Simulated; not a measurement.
**EuAs2Pd2: parallel and opposed starts**

Wanted: the moments of EuAs2Pd2 and the energy of each order that was tried.

Calculated with an electronic-structure code; LDA with U = 6 eV on Eu f; plane-wave spin-polarised DFT, collinear, default PAW files, self-consistent single point.

Report form: the programs' logs are mostly left out.

In doubt: couplings from runs with rigid moments are approximate, which bears on exchange couplings and what follows from them.

### Step 1. Set-up

It takes space group Cm (No. 8, monoclinic). The conventional cell has a = 11.061 Å, b = 4.400 Å, c = 4.447 Å, α = 90.00°, β = 111.66°, γ = 90.00°. Eu has 8 Pd at 3.33 to 3.50 Å and 10 As at 3.33 to 3.88 Å nearest. Nearest to As lie 4 Pd at 2.55 to 2.59 Å and 1 As at 2.57 Å and 5 Eu at 3.35 to 3.88 Å. Nearest to As lie 4 Pd at 2.54 to 2.58 Å and 1 As at 2.57 Å and 5 Eu at 3.33 to 3.84 Å. Pd has 4 As at 2.54 to 2.58 Å and 4 Pd at 3.11 to 3.14 Å and 4 Eu at 3.35 to 3.45 Å nearest. Nearest to Pd lie 4 As at 2.55 to 2.59 Å and 4 Pd at 3.11 to 3.14 Å and 4 Eu at 3.33 to 3.50 Å. Farther neighbours are not listed.

### Step 2. Run 1 (ferro +)

The first start has every moment pointing the same way.

The input, input.yaml:

```yaml
crystal:
  lattice:
    - [5.530552, -2.199805, 0.0]
    - [5.530552, 2.199805, 0.0]
    - [-1.640904, 0.0, 4.132716]
  atoms:
    - { symbol: Eu, position: [0.999727, 0.999727, 0.991197], spin: 7.0 }
    - { symbol: As, position: [0.377211, 0.377211, 0.372741] }
    - { symbol: As, position: [0.626547, 0.626547, 0.627004] }
    - { symbol: Pd, position: [0.749601, 0.749601, 0.245717] }
    - { symbol: Pd, position: [0.251838, 0.251838, 0.752352] }
magnetization:
  spin_polarized: true
kpoints:
  mp_grid: { grid: [10, 10, 10] }
hamiltonian:
  xc: lda
  hubbard:
    sites: [{ species: Eu, l: f, u_eff: 6.0 }]
    projectors: ortho-atomic
scf:
  occupations: { method: fermi_dirac, width: 0.15 }
  lower_state_search: "off"
checkpoint:
  write: ground.run
  compress: false
  write_wavefunctions: false
  write_every: 100000
```

On the command line:

```sh
dft run input.yaml --threads 4 --pin off --max-ram 8192MiB --backend cpu --events-out ev --progress --plain --runs-dir out
```

Elapsed: 3.8 min, on 4 threads of Arm Neoverse V1, shared host; peak memory 2.4 GiB; 14 min of CPU time.

Site moment by atom:

```csv
atom,site moment (μB)
Eu1,6.92
As2,-0.01
As3,-0.01
Pd4,-0.01
Pd5,-0.01
```

The run ends ferromagnetic, with moments up to 6.92 μB.

### Step 3. Order 2, typed as antiferro q=(0,1/2,1/2) +−

Wavevectors q are in fractions of the reciprocal vectors of the first cell as typed.

Opposed moments come next; the k mesh has the same density, so that energies compare.

This order needs a doubled cell of 10 atoms.

input.yaml, the sections that differ from step 2:

```yaml
crystal:
  lattice:
    - [5.530552, -2.199805, 0.0]
    - [11.061104, 4.39961, 0.0]
    - [3.889648, 2.199805, 4.132716]
  atoms:
    - { symbol: Eu, position: [0.999727, 0.004265, 0.991197], spin: 7.0 }
    - { symbol: Eu, position: [0.999727, 0.504265, 0.991197], spin: -7.0 }
    - { symbol: As, position: [0.377211, 0.002235, 0.372741] }
    - { symbol: As, position: [0.377211, 0.502235, 0.372741] }
    - { symbol: As, position: [0.626547, 0.9997715, 0.627004] }
    - { symbol: As, position: [0.626547, 0.4997715, 0.627004] }
    - { symbol: Pd, position: [0.749601, 0.251942, 0.245717] }
    - { symbol: Pd, position: [0.749601, 0.751942, 0.245717] }
    - { symbol: Pd, position: [0.251838, 0.749743, 0.752352] }
    - { symbol: Pd, position: [0.251838, 0.249743, 0.752352] }
kpoints:
  mp_grid: { grid: [10, 5, 10] }
# magnetization, hamiltonian, scf, checkpoint: as in step 2
```

Elapsed: 6.5 min, on 4 threads; peak memory 6.1 GiB.

The run was cut off at the time limit after its SCF loop had closed; no result of it is taken.

### Step 4. Start 3: antiferro q=(0,0,1/2) +−

A self-consistent run from these starting moments shows which magnetic state they lead to.

The cell is doubled to 10 atoms to hold this order.

input.yaml, the sections that differ from step 3:

```yaml
crystal:
  lattice:
    - [5.530552, -2.199805, 0.0]
    - [5.530552, 2.199805, 0.0]
    - [-3.281808, 0.0, 8.265432]
  atoms:
    - { symbol: Eu, position: [0.999727, 0.999727, 0.4955985], spin: 7.0 }
    - { symbol: Eu, position: [0.999727, 0.999727, 0.9955985], spin: -7.0 }
    - { symbol: As, position: [0.377211, 0.377211, 0.1863705] }
    - { symbol: As, position: [0.377211, 0.377211, 0.6863705] }
    - { symbol: As, position: [0.626547, 0.626547, 0.313502] }
    - { symbol: As, position: [0.626547, 0.626547, 0.813502] }
    - { symbol: Pd, position: [0.749601, 0.749601, 0.1228585] }
    - { symbol: Pd, position: [0.749601, 0.749601, 0.6228585] }
    - { symbol: Pd, position: [0.251838, 0.251838, 0.376176] }
    - { symbol: Pd, position: [0.251838, 0.251838, 0.876176] }
kpoints:
  mp_grid: { grid: [10, 10, 5] }
# magnetization, hamiltonian, scf, checkpoint: as in step 3
```

Elapsed: 4.7 min, on 4 threads; peak memory 4.1 GiB; 19 min of CPU time.

Site moment by atom:

```
atom  site moment (μB)
 Eu1              6.93
 Eu2             -6.93
 As3              0.00
 As4              0.00
 As5              0.00
 As6              0.00
 Pd7              0.00
 Pd8              0.00
 Pd9              0.00
Pd10              0.00
```

The run ends antiferromagnetic, with moments up to 6.93 μB, 0.551 meV an atom below the first run in free energy.

### Step 5. Order 4, typed as antiferro q=(0,1/2,0) +−

The cell is doubled to 10 atoms to hold this order.

This run holds the same structure in another cell (b 5.952 → 11.904 Å, c 8.893 → 4.447 Å).

input.yaml, the sections that differ from step 4:

```yaml
crystal:
  lattice:
    - [5.530552, -2.199805, 0.0]
    - [11.061104, 4.39961, 0.0]
    - [-1.640904, 0.0, 4.132716]
  atoms:
    - { symbol: Eu, position: [0.999727, 0.4998635, 0.991197], spin: 7.0 }
    - { symbol: Eu, position: [0.999727, 0.9998635, 0.991197], spin: -7.0 }
    - { symbol: As, position: [0.377211, 0.1886055, 0.372741] }
    - { symbol: As, position: [0.377211, 0.6886055, 0.372741] }
    - { symbol: As, position: [0.626547, 0.3132735, 0.627004] }
    - { symbol: As, position: [0.626547, 0.8132735, 0.627004] }
    - { symbol: Pd, position: [0.749601, 0.3748005, 0.245717] }
    - { symbol: Pd, position: [0.749601, 0.8748005, 0.245717] }
    - { symbol: Pd, position: [0.251838, 0.125919, 0.752352] }
    - { symbol: Pd, position: [0.251838, 0.625919, 0.752352] }
kpoints:
  mp_grid: { grid: [10, 5, 10] }
# magnetization, hamiltonian, scf, checkpoint: as in step 4
```

Run time: 6.5 min. Hardware: 4 threads; peak memory 6.1 GiB.

The run was cut off at the time limit after its SCF loop had closed; no result of it is taken.

### Step 6. The states side by side

Lowest of the starts tried; no proof of the ground state. Ranking, by row:

```csv
typed order,final state,order kept,energy over the lowest (meV an atom),energy (meV a magnetic atom),largest moment (μB),net moment (μB a cell),atoms
"antiferro q=(0,0,1/2) +-",antiferromagnetic,yes,0,0,6.93,0,10
ferro +,ferromagnetic,yes,0.551,2.754,6.924,7.016,5
```

### Step 7. Outcome

```yaml
lowest_state_found: antiferromagnetic (typed antiferro q=(0,0,1/2) +−)
largest_site_moment_in_that_state: 6.93 μB
net_moment_a_cell_in_that_state: 0 μB
next_state: ferromagnetic, 2.75 meV a magnetic atom higher
```

What this shows: Of the runs that finished, the antiferromagnetic state from the start «antiferro q=(0,0,1/2) +−» lies lowest, with moments up to 6.93 μB, 2.8 meV a magnetic atom below the next, a ferromagnetic state. The moments on Eu change by no more than 1 % between the orders, so they keep their size. A coupling run on the lowest state with moments reads a negative rotation (-0.27 meV a cell at q = (0.20, 0.20, 0.00) of its cell, a point of a coarse mesh), so another order, collinear or not, may lie lower; for orders in the ranking the self-consistent energies outweigh this reading. Not in the ranking, since the run did not finish: «antiferro q=(0,1/2,1/2) +−» and «antiferro q=(0,1/2,0) +−».

Caveats: Only free energies at a smearing of 0.15 eV are compared; with states at the Fermi level the differences shift at zero width. Only 2 distinct collinear end states were compared; further patterns, canted and longer-period orders are not in the ranking. The cell is a computed entry of a database, at its computed volume; whether it is the phase that this substance takes at low temperature was not checked, so the results belong to this structure alone. The program's own search for lower states was off in the run that this rests on. The 4f shell is half filled, so it carries no orbital moment to first order.

[Logs and program files are shortened in this print: banners, set-up blocks, solver, clock and traceback lines can be left out without a mark of their own.]

[Logs are printed without paths, hosts, clocks, repeated set-up lines and the standing remarks that a program may print on its own settings, such as how far it seeks lower states.]

[Hosts, paths, dates, database ids (printed as entryN), source tags and the programs' standing remarks are cut or masked in the printed files.]

[Where a cell is said to come from a database of computed structures, the database is the Materials Project.]
